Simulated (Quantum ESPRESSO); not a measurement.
# CaO (Lime): pressure against volume, fitted and tested on a withheld row

System: CaO (Lime), 1 Ca and 1 O in the cell, space group Fm-3m. From the study “CaO (Lime): from strain to phonon shift”.

Method: DFT PBE, scalar-relativistic, plane waves, GBRV ultrasoft pseudopotentials (Quantum ESPRESSO 7.5). Settings shared by all rows: cutoff 55 Ry, 8×8×8 k-mesh, fixed occupations, SCF threshold 1.00e-12 Ry.

Each row is one run; the cell is scaled evenly and the fractional positions agree within 0.0002.

Computed values, one withheld (times on 4 MPI ranks of Arm Neoverse V1, shared host):

| volume (Å³/atom) | pressure (GPa) | time |
| --- | --- | --- |
| 13.254 | 7.37 | 5 s |
| 13.677 | ? | 4.8 s |
| 14.1 | -0.10 | 4.8 s |
| 14.523 | -3.02 | 4.9 s |
| 14.946 | -5.51 | 4.7 s |

Q: What pressure should the row at volume = 13.677 Å³/atom hold? Fit a suitable law to the other rows.

**Law.** The bulk modulus is B = −dP/d ln V, and it changes with volume, so the pressure is fitted as a parabola in u = ln(V/14.1). In symbols, P = c0 + c1 u + c2 u², with pressure in GPa.

**Fit.** Least squares on 4 rows gives c0 = -0.09082, c1 = -106.322 and c2 = 230.019.

| volume (Å³/atom) | u | computed | fit | computed − fit |
| --- | --- | --- | --- | --- |
| 13.254 | -0.061875 | 7.37 | 7.369 | 0.001 |
| 14.1 | 0 | -0.10 | -0.091 | -0.009 |
| 14.523 | 0.029559 | -3.02 | -3.033 | 0.013 |
| 14.946 | 0.058269 | -5.51 | -5.505 | -0.005 |

At V = 14.1, where u = 0, the slope gives B = −dP/d ln V = 106 GPa. The fit crosses zero pressure at u = -8.5e-4, V = 14.09 Å³/atom.

**Prediction.** At volume = 13.677 Å³/atom, u = -0.030459, so the law predicts 3.361 GPa. The computed value is 3.34 GPa, 0.021 below the prediction (0.6 % of it). The row lies between fitted rows, so this is an interpolation.

[Hosts, paths, dates, database ids (printed as entryN), source tags and the programs' standing remarks are cut or masked in the printed files.]
